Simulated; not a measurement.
# Phonons of InAs (F-43m)

Question: is the lattice of InAs (F-43m) stable, and if so, what are its coupling constant and resistivity?

Calculated with an electronic-structure code; DFT PBE, scalar-relativistic, plane waves, PAW.

Most raw output is cut from this account.

### 1. The starting structure

It takes space group F-43m (No. 216, cubic). The conventional cell has a = 6.036 Å, b = 6.036 Å, c = 6.036 Å, α = 90.00°, β = 90.00°, γ = 90.00°. In has 4 As at 2.61 Å nearest. Nearest to As lie 4 In at 2.61 Å. Farther neighbours are not listed.

### 2. Relaxation

Lattice constant and positions set the bands and the force constants, so the cell is relaxed first.

Contents of input.yaml:

```yaml
crystal:
  lattice:
    - [0.0, 3.018, 3.018]
    - [3.018, 0.0, 3.018]
    - [3.018, 3.018, 0.0]
  atoms:
    - { symbol: In, position: [0.0, 0.0, 0.0] }
    - { symbol: As, position: [0.25, 0.25, 0.25] }
kpoints:
  mp_grid: { grid: [8, 8, 8] }
hamiltonian:
  xc: pbe
scf:
  occupations: { method: gaussian, width: 0.1 }
output:
  forces: true
  stress: true
  eigenvalues: true
  write_density: true
  write_potential: true
  elf: true
  volumetric_format: npy
relax:
  adjacent_minimum: "off"
  f_tol: 0.005
  max_steps: 80
  cell: { stress_tol: 0.05 }
```

Command:

```bash
$ dft run input.yaml --threads 4 --pin off --max-ram 10240MiB --backend cpu --events-out ev --progress --plain --runs-dir out
```

Wall time 4.1 s (4 threads of Arm Neoverse V2, shared host); peak memory 0.39 GiB.

Step by step:

| step | energy less that of the first step (eV) | largest force component (eV/Å) | pressure (GPa) | volume (Å³) |
| --- | --- | --- | --- | --- |
| 1 | 0.0000 | 0.0000 | 4.29 | 54.98 |
| 2 | -0.0477 | 0.0000 | -0.98 | 60.48 |
| 3 | -0.0518 | 0.0000 | -0.14 | 59.38 |
| 4 | -0.0519 | 0.0000 | 0.01 | 59.20 |
| 5* | -0.0528 | 0.0000 | 0.00 | 59.20 |

Relaxation steps marked * repeat the geometry before them on a plane-wave basis chosen anew for their cell, so energy and pressure can jump there.

Forces are held to the 24 operations that the run works with; a distortion that breaks them can't arise in this run.

| conventional cell, symmetrised | before | after | change |
| --- | --- | --- | --- |
| a (Å) | 6.036 | 6.187 | +2.5 % |
| b (Å) | 6.036 | 6.187 | +2.5 % |
| c (Å) | 6.036 | 6.187 | +2.5 % |
| volume (Å³/atom) | 27.49 | 29.60 | +7.7 % |

The relaxed structure:

```cif
data_structure
_symmetry_space_group_name_H-M 'P 1'
_symmetry_Int_Tables_number 1
_cell_length_a 4.3747
_cell_length_b 4.3747
_cell_length_c 4.3747
_cell_angle_alpha 60.000
_cell_angle_beta 60.000
_cell_angle_gamma 60.000
_cell_volume 59.20
loop_
_atom_site_label
_atom_site_type_symbol
_atom_site_fract_x
_atom_site_fract_y
_atom_site_fract_z
_atom_site_occupancy
In1 In 0.00000 0.00000 0.00000 1
As2 As 0.25000 0.25000 0.25000 1
```

This step gave:

```yaml
gap_by_band_count: 8.88e-16 eV
pressure: 0.002324 GPa
volume_per_atom: 29.60 Å³
metallic_on_mesh: yes
gap_on_the_k_mesh: 0 eV
```

Valence density in the ac plane of a cell with a along [110], b along [-110] and c along [001] of the cube at fractional y = 0.000, with atoms of In and As within 0.2 Å of it. It is the smooth field of the valence electrons, not physical close to the nuclei.

Ten steps, logarithmic in the rise over the least value, from '_' (0 e/Å³) to '@' (25 e/Å³), each cell a mean:
```
##**--............::++####**--............::++##
++==::..::::--::::::--==++==::..::::--::::::--==
::....::--**##++::....::::....::--**##++::....::
____..::++@@@@##--....______..::++@@@@##--....__
____..::==%%@@**--..________..::==%%@@**--..____
______..::==++--..____________..::==++--..______
________....::....______________....::....______
________________________________________________
________________________________________________
________________________________________________
________________________________________________
________________________________________________
..____________________....____________________..
--::..______________..----::..______________..--
**++::..__________..==****++::..__________..==**
%%**--..________..::++##%%**--..________..::++##
```
Columns run along a (8.7 Å), rows up along c (6.2 Å), edges of the conventional cell, whose origin can differ from the input's. Atoms in or near the plane, at fractional coordinates: In at (0.50, 0.00), In at (0.00, 0.00), As at (0.75, 0.75), As at (0.25, 0.75).

Electrostatic potential energy in the ac plane of a cell with a along [110], b along [-110] and c along [001] of the cube at fractional y = 0.000, with atoms of In and As within 0.2 Å of it. With pseudopotentials it is smooth inside the atoms' cores, unlike the true potential.

Ten even steps from '0' (-35 eV) to '9' (11 eV), each cell a mean:
```
004899898610004899898610
136876678752136876678752
678757866887678757866887
999769985899999769985899
999769976899999769976899
999865657999999865657999
999987789999999987789999
999999999999999999999999
999999999999999999999999
999999999999999999999999
999999999999999999999999
999999999999999999999999
889999999998889999999998
468999999875468999999875
015899999730015899999730
003899998610003899998610
```
Columns run along a (8.7 Å; values clipped at the 3rd and 97th percentile), rows up along c (6.2 Å), edges of the conventional cell, whose origin can differ from the input's. Atoms in or near the plane, at fractional coordinates: In at (0.50, 0.00), In at (0.00, 0.00), As at (0.75, 0.75), As at (0.25, 0.75).

ELF in the ac plane of a cell with a along [110], b along [-110] and c along [001] of the cube at fractional y = 0.000, with atoms of In and As within 0.2 Å of it. It is the smooth field of the valence electrons, not physical close to the nuclei.

Ten even steps from '0' (0.01) to '9' (0.72), each cell a mean:
```
013478886320013478886320
233799899532233799899532
336996589843336996589843
248973259963248973259963
137874368852137874368852
025787788631025787788631
003688987410003688987410
001357764100001357764100
000012321000000012321000
000000000000000000000000
000000000000000000000000
211000000112211000000112
222100001222222100001222
333210002333333210002333
123321122331123321122331
013344443320013344443320
```
Columns run along a (8.7 Å), rows up along c (6.2 Å), edges of the conventional cell, whose origin can differ from the input's. Atoms in or near the plane, at fractional coordinates: In at (0.50, 0.00), In at (0.00, 0.00), As at (0.75, 0.75), As at (0.25, 0.75).

The largest force is now zero by symmetry and the largest stress component 0.0023 GPa, small enough for phonons.

### 3. Lattice stability: q 2×2×2, k 4×4×4

Couplings are defined for a stable lattice alone, so phonons come first.

Contents of input.yaml:

```yaml
crystal:
  lattice:
    - [0.0, 3.093407349, 3.093407349]
    - [3.093407349, 0.0, 3.093407349]
    - [3.093407349, 3.093407349, 0.0]
  atoms:
    - { symbol: In, position: [0.0, 0.0, 0.0] }
    - { symbol: As, position: [0.25, 0.25, 0.25] }
kpoints:
  mp_grid: { grid: [4, 4, 4] }
hamiltonian:
  xc: pbe
scf:
  occupations: { method: methfessel_paxton, width: 0.2 }
output:
  eigenvalues: true
phonons:
  method: dfpt
  qmesh: [2, 2, 2]
  temperatures: { t_max: 1000, t_step: 50 }
  qpath:
    path:
      - [[0.0, 0.0, 0.0], [-0.5, -0.5, 0.0], [-0.375, -0.375, 0.25]]
      - [[-0.375, 0.0, 0.375], [0.0, 0.0, 0.0], [0.0, 0.0, 0.5], [-0.5, -0.25, 0.25], [-0.5, -0.5, 0.0]]
    npoints: 10
```

Elapsed: 6.1 s, on 4 threads; peak memory 0.51 GiB.

This step gave:

* zero point energy: 0.05006 eV/cell
* share of imaginary modes in the plain interpolation between solved wavevectors: 0
* highest frequency, solved or plainly interpolated: 203.6 cm⁻¹
* Debye temperature (second moment): 277 K

Solved on the 2×2×2 mesh alone; all other wavevectors are interpolated. The phonon branches at the labelled points (cm⁻¹):

| point | branch 1 | branch 2 | branch 3 | branch 4 | branch 5 | branch 6 |
| --- | --- | --- | --- | --- | --- | --- |
| Γ | 0 | 0 | 0 | 189 | 189 | 189 |
| halfway | 38 | 38 | 101 | 193 | 193 | 193 |
| X | 52 | 52 | 158 | 183 | 196 | 196 |
| halfway | 52 | 64 | 153 | 180 | 196 | 199 |
| U | 50 | 83 | 142 | 178 | 196 | 203 |
| jump to K | 50 | 83 | 142 | 178 | 196 | 203 |
| halfway | 34 | 56 | 99 | 191 | 193 | 196 |
| Γ | 0 | 0 | 0 | 189 | 189 | 189 |
| halfway | 29 | 29 | 91 | 192 | 192 | 193 |
| L | 41 | 41 | 139 | 190 | 195 | 195 |
| halfway | 48 | 76 | 134 | 182 | 196 | 202 |
| W | 62 | 85 | 138 | 175 | 200 | 200 |
| halfway | 57 | 68 | 149 | 179 | 198 | 198 |
| X | 52 | 52 | 158 | 183 | 196 | 196 |

Lowest modes at the softest wavevector of the mesh. The modes at q = (0.500, 0.000, 0.000) (shares of kinetic energy by element, %):

| mode | frequency (cm⁻¹) | In % | As % |
| --- | --- | --- | --- |
| 1 | 41.1 | 64 | 36 |
| 2 | 41.1 | 64 | 36 |
| 3 | 139.1 | 88 | 12 |
| 4 | 190.1 | 12 | 88 |
| 5 | 195.2 | 36 | 64 |
| 6 | 195.2 | 36 | 64 |

Displacements in mode 1 (41.1 cm⁻¹), the largest set to 1, in the home cell (x, y, z of the real part, then of the imaginary part):
```
In1  0.36 -0.64  1.00  0.07  0.06  0.01
As2  0.33 -0.59  0.92  0.07  0.06  0.01
```

Displacements in mode 5 (195.2 cm⁻¹), the largest set to 1, in the home cell (x, y, z of the real part, then of the imaginary part):
```
In1 -0.18  0.42 -0.60 -0.12 -0.10 -0.03
As2  0.31 -0.69  1.00  0.21  0.16  0.05
```

The modes has structure finer than the step of the table below, so its rows give means over 10 cm⁻¹, whole bins alone (the curve runs from -10 to 220 cm⁻¹). Peaks (cm⁻¹: height): As 46.3: 0.0225, 195.2: 0.152; In 46.3: 0.0442, 134.5: 0.0425, 195.2: 0.0765.

Phonopy on the run's constants, 15x15x15 mesh, Gaussian sigma 2.0 cm⁻¹. Table of modes by wavenumber; means over each step; values in 1/cm⁻¹/cell:

| wavenumber (cm⁻¹) | As | In |
| --- | --- | --- |
| 0 | 4.6e-5 | 7.0e-5 |
| 10 | 5.5e-4 | 8.6e-4 |
| 20 | 0.00226 | 0.00363 |
| 30 | 0.00587 | 0.00994 |
| 40 | 0.0155 | 0.0286 |
| 50 | 0.0189 | 0.0393 |
| 60 | 0.00926 | 0.0198 |
| 70 | 0.00715 | 0.0146 |
| 80 | 0.00816 | 0.0167 |
| 90 | 0.00328 | 0.00668 |
| 100 | 0.00167 | 0.00358 |
| 110 | 0.00237 | 0.00585 |
| 120 | 0.00323 | 0.0102 |
| 130 | 0.00485 | 0.0268 |
| 140 | 0.00248 | 0.0213 |
| 150 | 4.5e-4 | 0.00538 |
| 160 | 1.7e-5 | 5.6e-4 |
| 170 | 0.00153 | 5.9e-5 |
| 180 | 0.0393 | 0.00485 |
| 190 | 0.0848 | 0.0391 |
| 200 | 0.0863 | 0.0411 |
| 210 | 0.00205 | 9.4e-4 |

No LO-TO term; unit eigenvectors of the mass-weighted matrix. The modes at Γ (shares of kinetic energy by element, %):

| mode | frequency (cm⁻¹) | symmetry | In % | As % |
| --- | --- | --- | --- | --- |
| 1 | 0.0 | T2 | 61 | 39 |
| 2 | 0.0 | T2 | 61 | 39 |
| 3 | 0.0 | T2 | 61 | 39 |
| 4 | 189.0 | T2 | 39 | 61 |
| 5 | 189.0 | T2 | 39 | 61 |
| 6 | 189.0 | T2 | 39 | 61 |

Displacements in mode 6 (189.0 cm⁻¹), the largest set to 1:
```
In1  0.00  0.34 -0.65
As2  0.00 -0.52  1.00
```

Among the solved wavevectors the lowest mode, translations apart, is 41.1 cm⁻¹, so these are real on this k mesh.

### 4. Coupling and resistivity: q 2×2×2, k 4×4×4, scattering 8×8×8

The cheapest meshes give a first estimate and the cost of a run.

Edit input.yaml of step 3 so:

```diff
@@ -25 +25,6 @@
     npoints: 10
+  electrical_resistivity:
+    mesh: [8, 8, 8]
+    temperatures: [20.0, 50.0, 77.0, 100.0, 150.0, 200.0, 300.0, 400.0, 600.0, 800.0]
+  superconductivity: { mesh: [8, 8, 8], eliashberg_equations: false }
+  electron_occupations: "off"
```

The job ended after 8.1 s (4 threads; peak memory 0.51 GiB).

The run ended with an error.

The program's message: “electrical resistivity: no band crosses the Fermi level on the mesh, and what is asked for on it is of metals alone: remove phonons.electrical_resistivity and phonons.superconductivity, or, if the cry …”

No band crosses the Fermi level on this mesh, so there is nothing to scatter: at this level the crystal is a semimetal or has a gap.

### 5. Resistivity: q 2×2×2, k 6×6×6, scattering 12×12×12

The next rung changes the k mesh of the density and its response; the scattering mesh, which samples the Fermi surface.

Edit input.yaml of step 4 so:

```diff
@@ -9,3 +9,3 @@
 kpoints:
-  mp_grid: { grid: [4, 4, 4] }
+  mp_grid: { grid: [6, 6, 6] }
 hamiltonian:
@@ -26,5 +26,4 @@
   electrical_resistivity:
-    mesh: [8, 8, 8]
+    mesh: [12, 12, 12]
     temperatures: [20.0, 50.0, 77.0, 100.0, 150.0, 200.0, 300.0, 400.0, 600.0, 800.0]
-  superconductivity: { mesh: [8, 8, 8], eliashberg_equations: false }
-  electron_occupations: "off"
+  superconductivity: { mesh: [12, 12, 12] }
```

It took 24 s on 4 threads; peak memory 0.91 GiB.

The run ended with an error.

The program's message: “electrical resistivity: no band crosses the Fermi level on the mesh, and what is asked for on it is of metals alone: remove phonons.electrical_resistivity and phonons.superconductivity, or, if the cry …”

No band crosses the Fermi level on this mesh, so there is nothing to scatter: at this level the crystal is a semimetal or has a gap.

### 6. Coupling and resistivity: volume × 1.02, shifted k mesh

A change of volume stiffens or softens the phonons and widens or narrows the bands.

Edit input.yaml of step 5 so:

```diff
@@ -2,5 +2,5 @@
   lattice:
-    - [0.0, 3.093407349, 3.093407349]
-    - [3.093407349, 0.0, 3.093407349]
-    - [3.093407349, 3.093407349, 0.0]
+    - [0.0, 3.1138940874, 3.1138940874]
+    - [3.1138940874, 0.0, 3.1138940874]
+    - [3.1138940874, 3.1138940874, 0.0]
   atoms:
@@ -9,3 +9,3 @@
 kpoints:
-  mp_grid: { grid: [6, 6, 6] }
+  mp_grid: { grid: [4, 4, 4], shift: [0.5, 0.5, 0.5] }
 hamiltonian:
@@ -26,4 +26,4 @@
   electrical_resistivity:
-    mesh: [12, 12, 12]
+    mesh: [8, 8, 8]
     temperatures: [20.0, 50.0, 77.0, 100.0, 150.0, 200.0, 300.0, 400.0, 600.0, 800.0]
-  superconductivity: { mesh: [12, 12, 12] }
+  electron_occupations: "off"
```

The job ended after 16 s (4 threads; peak memory 0.51 GiB).

The run ended with an error.

The program's message: “electrical resistivity: no band crosses the Fermi level on the mesh, and what is asked for on it is of metals alone: remove phonons.electrical_resistivity, or, if the crystal is a metal, choose a dens …”

No band crosses the Fermi level on this mesh, so there is nothing to scatter: at this level the crystal is a semimetal or has a gap.

### 7. Coupling and resistivity: q 3×3×3, k 9×9×9, scattering 12×12×12

The next rung changes the q mesh, which sets the reach of the force constants and couplings; the k mesh of the density and its response.

Contents of input.yaml:

```yaml
crystal:
  lattice:
    - [0.0, 3.093407349, 3.093407349]
    - [3.093407349, 0.0, 3.093407349]
    - [3.093407349, 3.093407349, 0.0]
  atoms:
    - { symbol: In, position: [0.0, 0.0, 0.0] }
    - { symbol: As, position: [0.25, 0.25, 0.25] }
kpoints:
  mp_grid: { grid: [9, 9, 9] }
hamiltonian:
  xc: pbe
scf:
  occupations: { method: methfessel_paxton, width: 0.2 }
output:
  eigenvalues: true
phonons:
  method: dfpt
  qmesh: [3, 3, 3]
  temperatures: { t_max: 1000, t_step: 50 }
  qpath:
    path:
      - [[0.0, 0.0, 0.0], [-0.5, -0.5, 0.0], [-0.375, -0.375, 0.25]]
      - [[-0.375, 0.0, 0.375], [0.0, 0.0, 0.0], [0.0, 0.0, 0.5], [-0.5, -0.25, 0.25], [-0.5, -0.5, 0.0]]
    npoints: 10
  electrical_resistivity:
    mesh: [12, 12, 12]
    temperatures: [20.0, 50.0, 77.0, 100.0, 150.0, 200.0, 300.0, 400.0, 600.0, 800.0]
  superconductivity: { mesh: [12, 12, 12] }
```

Wall time 2.1 min (4 threads); peak memory 2.4 GiB.

The run ended with an error.

The program's message: “electrical resistivity: no band crosses the Fermi level on the mesh, and what is asked for on it is of metals alone: remove phonons.electrical_resistivity and phonons.superconductivity, or, if the cry …”

No band crosses the Fermi level on this mesh, so there is nothing to scatter: at this level the crystal is a semimetal or has a gap.

### 8. Summary of results

```json
{
 "phonon run of the rows without a label of their own": "PBE, q 2×2×2, k 4×4×4",
 "softest mode on the q mesh": "41.1 cm⁻¹ at q = (0.5, 0, 0)",
 "highest frequency, solved or plainly interpolated": "204 cm⁻¹"
}
```

No coupling constant or resistivity was obtained: no band crosses the Fermi level on the mesh.

[Logs are printed without paths, hosts, clocks, repeated set-up lines and the standing remarks that a program may print on its own settings, such as how far it seeks lower states.]

[Hosts, paths, dates, database ids (printed as entryN), source tags and the programs' standing remarks are cut or masked in the printed files.]
